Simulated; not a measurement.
# Charge state +1 of Zr_Si in SiO2 (P3_121), part 2 of 2

One charge state (+1) of a substitutional impurity in SiO2 (P3_121), run in a cell of 72 host atoms with 1 Si taken out and 1 Zr put in.

Plane-wave PAW DFT, r2SCAN; relaxation and single points of a defect supercell at fixed charge in a uniform background.

So far: Set-up; Relaxing the atoms, r2SCAN.

## 3. Levels and charges at this geometry

Level of this step: plane-wave PAW DFT, r2SCAN; single point of a charged defect supercell on the structure relaxed with r2SCAN; PAW set soft_1.

Defect states can disperse in a cell of this size, so the energy is taken again at a 2×2×2 shifted mesh, on the relaxed structure. This run also reports how far each state near the gap is spread, and the spin density at the nuclei.

The sampling is now a 2×2×2 shifted mesh.

Input file qp1_M1.point/input.yaml:

```yaml
crystal:
  checkpoint: "../qp1_M1.relax_smeared.run"
  host: checkpoint
total_charge: 1
basis:
  ecutwfc: 500
  xc_grid: 2
hamiltonian:
  xc: r2scan
  pseudopotentials: { kind: paw, paw: { folder: soft_1 } }
kpoints:
  mp_grid: { grid: [2, 2, 2], shift: [0.5, 0.5, 0.5] }
magnetization:
  spin_polarized: true
  initial_magnetization: 1
  spin_locking: { lock_magnetization: hard }
scf:
  occupations: { method: fermi_dirac, width: 0.01 }
  max_iter: 80
output:
  forces: true
  eigenvalues: true
  charged_corrections:
    epsilon: [2.49, 2.49, 2.52]
    static_epsilon: [4.64, 4.64, 4.86]
    defect_position: [0.265514, 0.265514, 0.5]
  eigenstates: { localisation: true }
  populations: true
  efg: {}
checkpoint:
  read: "../qp1_M1.relax_smeared.run"
  write: "../qp1_M1.point.run"
  compress: false
  write_wavefunctions: false
  write_every: 100000
```

Run with:

```
dft run input.yaml --threads 4 --pin off --max-ram 15073MiB --backend cpu --events-out ev --progress --plain --runs-dir out
```

Numbers of over 12 decimals in the logs are rounded to 6 here.

The log of the run:

```text
[...]
crystal.checkpoint: the structure is that of <dir>, a `relax` run, at its step 11: its result, under r2scan at a charge of 1 e; 72 atoms read, 0 with a starting moment; crystal.structure_sha256 for this input is
Zr: output.efg is read without spin–orbit coupling, which moves field gradients at and beside such atoms by some per cent and up to a factor of two; PAW files take it under magnetization.noncollinear and magnetization.spin_orbit
[...]
Crystal: 72 atoms, lattice volume = 908.797 Å³
Basis set: ecut = 500 eV, 23025 PW (Γ), exchange–correlation on 144×144×160 points (8 copies of the dense FFT grid, shifted against one another)
Bands: 268, of which v1, the nominal top of the filled ones, is band 196 counted from 1 (195 counted from 0)
Symmetry: 1 space group operations
[...]
k-points: 4 of 8 (time reversal used)
[...]
Stability of the state it starts from, as read at its close in the collinear treatment: not read, because the mixer in use, unlike msr1, does not test its closes by its own steps (another_mixer); its run was given moments
Starting moments: Σ|m| = 1 μB on 72 of 72 sites; this step starts from the density that it was given
[...]
SCF iter  20: F=-46281.121277 eV  HF=-46281.121277 eV  |F-HF|=1.64e-8  |Δ(HF+E_count)|=   5.10e-9  Δρ=7.91e-7 (↑7.35e-7 ↓7.91e-7)  dr2=2.90e-8  dr2_τ=2.56e-10  dr2_m=2.64e-10  M=1.000 μB ∫|m|=1.161 μB  ethr=1.25e-11  ⟨swp⟩=3.0  Hψ=4088  notcnv=0
SCF 1 converged in 20 iterations: F = -46281.121277 eV  dr2 = 2.90e-8
[...]
this state was not tested for a lower state beside it, because the mixer in use, unlike msr1, does not test its closes by its own steps (another_mixer; see scf.mixing.algorithm and scf.lower_state_search)
SCF converged after 20 iterations
Magnetization: 1.0000 μB (196.0000 up, 195.0000 down)
Absolute magnetization: 1.1611 μB (∫|ρ↑−ρ↓|, with the PAW one-centre terms)
[...]
Per-site moments (μB) at R_I (Å): [(-0.000545112, 0.667059), (-0.000728007, 0.661904), (-0.000437928, 0.664669), [... 69 left out ...]
Free energy (F): -46281.121277 eV
[...]
Internal energy: -46281.110522 eV  (E = F + TS)
E sigma→0 (E₀):  -46281.115899 eV
Entropy (-TS):   -0.010755 eV (-0.149 meV/atom)
Fermi energy:    2.226251 (↑ 5.543960, ↓ 2.226251) eV
[...]
--- Forces (eV/Å), atoms counted from 1 ---
  atom   1  Si    -0.02265171    -0.00702371     0.01218106
  atom   2  Si    -0.04680066     0.04368249     0.01032862
  [... 1 atom left out ...]
  atom   4  O      0.02961527    -0.00628190     0.00824749
  [... 4 atoms left out ...]
  atom   9  O     -0.04238771    -0.01313422     0.01082839
  atom  10  Zr     0.02871585    -0.00505398    -0.05202350
  [... 1 atom left out ...]
  atom  12  Si    -0.02946052     0.00176120     0.04308020
  [... 1 atom left out ...]
  atom  14  O     -0.01423444     0.02306603     0.00746903
  [... 1 atom left out ...]
  atom  16  O     -0.00131430    -0.01994886    -0.01064343
  [... 13 atoms left out ...]
  atom  30  Si    -0.01538203    -0.02741337     0.04266695
  [... 1 atom left out ...]
  atom  32  O      0.00717508     0.00668332     0.00386568
  [... 5 atoms left out ...]
  atom  38  Si     0.05877303     0.02799946     0.03160853
  [... 34 atoms left out ...]
  max |Σ_I F_I| component: 9.54e-4 eV/Å
--- PAW observables at the nuclei: V_zz in 10²¹ V/m², potentials from the cell's mean, atoms counted from 1 ---
  [... 2 lines on atoms farther from the defect left out ...]
  atom   2  Si V_zz =    -1.013566   η = 0.2917   by run symmetry: allowed
            electrostatic potential = -1354.629547 V   contact ρ = 12845.620198 e/Å³   contact ρ_s (e/Å³): all electrons -0.039090, valence -0.038217
  [... 2 lines on atoms farther from the defect left out ...]
  atom   4  O  V_zz =    +4.107663   η = 0.2124   by run symmetry: allowed
[...]
atom   9  O  V_zz =    +3.763312   η = 0.5212   by run symmetry: allowed
[...]
atom  10  Zr V_zz =    +4.291473   η = 0.9883   by run symmetry: allowed
[...]
atom  12  Si V_zz =    -0.964008   η = 0.1659   by run symmetry: allowed
[...]
atom  14  O  V_zz =    +3.892615   η = 0.4024   by run symmetry: allowed
[...]
atom  16  O  V_zz =    +4.123029   η = 0.1497   by run symmetry: allowed
[...]
atom  30  Si V_zz =    -1.030416   η = 0.5264   by run symmetry: allowed
[...]
atom  32  O  V_zz =    +8.220172   η = 0.2604   by run symmetry: allowed
[...]
atom  38  Si V_zz =    -1.060787   η = 0.3354   by run symmetry: allowed
[...]
F Makov-Payne    = n/a  (the rows are of the electrons' constant alone; dft place-levels tells what screens the charge)
[...]
--- Band table (eV; the first three rows and the last of 8) ---
[...]
[... further k-points left out ...]
--- Löwdin populations: 72 sites ---
  site symbol       q [e]    m [muB]
     0     Si      2.1891    -0.0039
     1     Si      2.2224    -0.0050
  [... 1 atom left out ...]
     3      O      6.7183     0.0392
  [... 4 atoms left out ...]
     8      O      6.7084     0.0684
     9     Zr     10.3149    -0.0145
  [... 1 atom left out ...]
    11     Si      2.2237    -0.0042
  [... 1 atom left out ...]
    13      O      6.7097     0.0560
  [... 1 atom left out ...]
    15      O      6.7193     0.0355
  [... 13 atoms left out ...]
    29     Si      2.2221    -0.0055
  [... 1 atom left out ...]
    31      O      6.7806     0.0235
  [... 5 atoms left out ...]
    37     Si      2.2215    -0.0067
  [... 34 atoms left out ...]
  spilling = 0.013032 (of n_electrons = 391.000000)
```

It took 6.1 min on 4 threads of Arm Neoverse V1, shared host; peak memory 6.3 GiB.

Under r2SCAN at a 2×2×2 shifted mesh the largest force component on this structure is 0.07 eV/Å.

From eigenstates.tsv, first k-point; energies on the run's zero. The participation number counts the atoms that a state is spread over, of 72; bands count from 0.

| spin | band | energy (eV) | occupation | participation | largest share on | share |
| --- | --- | --- | --- | --- | --- | --- |
| down | 190 | 2.118 | 1.00 | 36.3 | O16 | 0.06 |
| down | 191 | 2.141 | 1.00 | 39.8 | O54 | 0.05 |
| down | 192 | 2.167 | 1.00 | 42.0 | O22 | 0.05 |
| down | 193 | 2.200 | 0.94 | 38.3 | O63 | 0.06 |
| down | 194 | 2.205 | 0.89 | 39.1 | O14 | 0.05 |
| down | 195 | 2.232 | 0.36 | 30.3 | O9 | 0.09 |
| down | 196 | 8.934 | 0.00 | 2.3 | Zr10 | 0.65 |
| down | 197 | 9.040 | 0.00 | 2.3 | Zr10 | 0.64 |
| down | 198 | 9.685 | 0.00 | 65.7 | Zr10 | 0.02 |
| down | 199 | 9.879 | 0.00 | 3.4 | Zr10 | 0.52 |
| down | 200 | 10.202 | 0.00 | 4.8 | Zr10 | 0.43 |
| up | 190 | 2.048 | 1.00 | 36.4 | O16 | 0.06 |
| up | 191 | 2.074 | 1.00 | 40.2 | O54 | 0.04 |
| up | 192 | 2.111 | 1.00 | 40.5 | O5 | 0.04 |
| up | 193 | 2.124 | 1.00 | 43.5 | O41 | 0.04 |
| up | 194 | 2.140 | 1.00 | 39.7 | O44 | 0.04 |
| up | 195 | 2.151 | 1.00 | 39.5 | O63 | 0.05 |
| up | 196 | 8.921 | 0.00 | 2.3 | Zr10 | 0.65 |
| up | 197 | 9.034 | 0.00 | 2.3 | Zr10 | 0.65 |
| up | 198 | 9.674 | 0.00 | 65.7 | Zr10 | 0.02 |
| up | 199 | 9.870 | 0.00 | 3.4 | Zr10 | 0.52 |
| up | 200 | 10.193 | 0.00 | 4.8 | Zr10 | 0.43 |

Löwdin populations of the atoms near the centre, and their excess over far atoms of the same element, which can also hold differences between inequivalent host sites (the log counts sites from 0):

| atom | distance from the centre (Å) | electrons | excess |
| --- | --- | --- | --- |
| Zr10 | 0.19 | 10.315 | - |
| O4 | 1.83 | 6.718 | -0.059 |
| O16 | 1.85 | 6.719 | -0.058 |
| O14 | 2.05 | 6.710 | -0.067 |
| O9 | 2.05 | 6.708 | -0.068 |
| Si12 | 3.16 | 2.224 | 0.032 |
| Si2 | 3.16 | 2.222 | 0.031 |
| Si30 | 3.32 | 2.222 | 0.031 |

The largest moments in the atoms' spheres: O9 0.05, O14 0.04, O42 0.03, O4 0.03, O35 0.03, O16 0.03 μB.

Contact couplings A = (2/3) μ0 ge μB gN μN ρs / (2S h), for each element's most abundant magnetic isotope:

| atom | isotope | distance from the centre (Å) | contact spin density (e/Å³) | A (MHz) |
| --- | --- | --- | --- | --- |
| Si38 | 29Si | 3.32 | -0.0529 | 7.0 |
| Si30 | 29Si | 3.32 | -0.0438 | 5.8 |
| Si2 | 29Si | 3.16 | -0.0391 | 5.1 |
| O9 | 17O | 2.05 | 0.0553 | -5.0 |
| Si57 | 29Si | 5.50 | -0.0362 | 4.8 |
| Si12 | 29Si | 3.16 | -0.0342 | 4.5 |
| Si65 | 29Si | 5.49 | -0.0337 | 4.4 |
| Si37 | 29Si | 7.27 | -0.0327 | 4.3 |
| Si1 | 29Si | 5.41 | -0.0318 | 4.2 |
| O14 | 17O | 2.05 | 0.0455 | -4.1 |

From the caveats of place-levels on the r2SCAN run of this state at a 2×2×2 shifted mesh, each cut to its opening words:

- charge +1 (1 μB): it parts from the run at its places by a charge that spreads by about 4.6 Å along one vector (1.9 Å or more is wide), by its potential at epsilon [2.49, 2.49, [...]
- charge +1 (1 μB): a band-filling correction moves a carrier to the host's band edge, which changes its energy by -0.254 eV
- charge +1 (1 μB): its alignment with the host at atomic sites is doubtful: the mean over the far sites moves by +0.0718 eV from their farther parts to their nearer, more than [...]
- charge +1 (1 μB): its displacements don't fall off away from the defect: farther atoms stand 0.095 Å off the host's places
- charge +1 (1 μB): flagged: stability check not made

## 4. Summary of results

```json
{
 "charge": "+1",
 "total moment": "1.00 μB, locked in the input",
 "energy gained in the first finished relaxation of this state as set up": "16.50 eV, from the randomly displaced start",
 "largest displacement from the ideal sites": "0.46 Å",
 "neighbours of Zr10": "O 1.94, O 1.94, O 1.95, O 1.95, Si 3.25, Si 3.26, Si 3.26, Si 3.27 Å",
 "move of Zr10 off its site": "0.19 Å",
 "states at the filling edge": "filled in part",
 "largest moment in an atom's sphere": "0.05 μB on O9"
}
```

At charge +1 the cell relaxes by 16.50 eV from its start (a figure that depends in part on that start) in its first finished relaxation; after the last one (r2SCAN) atoms stand up to 0.46 Å from the ideal sites. place-levels (r2SCAN) holds charge +1 at 1 μB, and puts (+1/0) at 0.00 eV (with band filling) above the valence top, with a gap of 6.60 eV. The energy fell by 16.498 eV from the randomly displaced start; against the sites as typed, O9 ends farthest off, by 0.46 Å, once the mean shift is taken out. Against a neutral run at the same places, place-levels reads the difference in charge as wide (4.56 Å where it is widest against the cell, wide from 1.88 Å); the carrier so read can be that of either run. Under r2SCAN at a 2×2×2 shifted mesh, some levels at the filling edge are filled in part, under a smearing of 0.01 eV. Under r2SCAN at a 2×2×2 shifted mesh, the place-levels run that reads this state adds a band-filling term of -0.25 eV, which it does where it finds carriers beyond a band edge of the host. Under r2SCAN the spin or a carrier reads as spread out; as far as it is, those hyperfine couplings shrink as the cell grows and aren't those of a centre alone. Fixed occupations did not converge here, and a width of 0.01 eV did. Limits: r2SCAN makes the gap too small and tends to spread out bound carriers.

[Logs are printed without paths, hosts, clocks, repeated set-up lines and the standing remarks that a program may print on its own settings, such as how far it seeks lower states.]

[Hosts, paths, dates, database ids (printed as entryN), source tags and the programs' standing remarks are cut or masked in the printed files.]

[A defect's name tells the site on which it was built; relaxed atoms can leave that site.]

[For some hosts the program warned that the k-mesh of the response run may be too coarse for force constants and the static dielectric constant; such warnings are not shown here.]
